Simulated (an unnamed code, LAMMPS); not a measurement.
**What do other settings change for amorphous 67HfO2-33GeO2 (mol %) (72 atoms)?**

Density of this cell: 6.86 g/cm³. The cell holds 72 atoms: 16 Hf, 8 Ge and 48 O. Its edges and angles: a = 10.057 Å, b = 10.057 Å, c = 10.057 Å, α = 90.0°, β = 90.0°, γ = 90.0°. 72 atoms (16 Zr, 8 Ge, 48 O) placed at random at 4.59 g/cm³, melted at 5000 K for 10 ps at fixed volume with the Morse and Coulomb pair potential with partial charges (Pedone, Malavasi, Menziani, Cormack and Segre, J. Phys. Chem. B 110, 11780 (2006)). Quenched from 5000 K to 300 K at 20 K/ps and fixed volume, held 10 ps at zero pressure, then minimised at fixed cell. Then Zr was replaced by Hf and the cell scaled by 1.008 (the potential has no terms for the new elements, so the cell is a start for a DFT relaxation).

Geometry: as in the input.

Reference run: Kohn-Sham DFT, PBE, PAW (set soft_2), plane waves (unnamed code), cutoff 420 eV, Γ point, fixed occupations.

```
r.m.s. force component                           : 0.8193 eV/Å
pressure                                         : -4.143 GPa
gap (highest filled to lowest empty level) : 2.802 eV
SCF cycles                                       : 11
time                                             : 23 s on 4 threads of Intel Xeon Platinum 8259CL at 2.50GHz (Skylake/Cascade Lake), shared host
```

Q: Estimate how much each variant changes the results, and its time and memory.
- functional HSE06
- functional r2SCAN (500 eV)
- functional LDA
- functional PBE0
- functional PBEsol
- functional B3LYP

Each row is set against the plane-wave reference (Kohn-Sham DFT, PBE, PAW (set soft_2), plane waves; r.m.s. force component 0.819 eV/Å). Times are for 4 threads of Intel Xeon Platinum 8259CL at 2.50GHz (Skylake/Cascade Lake), shared host. The reference's time includes grids, which some other runs skip.

```csv
run,"Δ force, r.m.s. (meV/Å)",share of r.m.s. force (%),Δ pressure (GPa),Δ gap (eV),cycles,time,host memory (GiB)
reference,-,-,-,-,11,23 s,1.8
functional HSE06,195,23.8,-5.21,1.62,22,5.3 min,4.0
functional r2SCAN (500 eV),149,18.1,-5.22,0.518,10,41 s,3.2
functional LDA,166,20.3,-9.58,-0.145,12,16 s,1.6
functional PBE0,195,23.8,-5.24,2.37,21,5.9 min,4.0
functional PBEsol,78.0,9.52,-4.97,-0.0749,12,19 s,1.8
functional B3LYP,153,18.6,-1.47,1.90,23,5.3 min,4.0
```

Among the changes of functional, dispersion, potentials or spin set against this reference, functional PBE0 moves the forces most, by 195 meV/Å r.m.s. (24 %). The gap changes by +1.62 eV with HSE06. 

[Logs are printed without paths, hosts, clocks, repeated set-up lines and the standing remarks that a program may print on its own settings, such as how far it seeks lower states.]

[Hosts, paths, dates, database ids (printed as entryN), source tags and the programs' standing remarks are cut or masked in the printed files.]
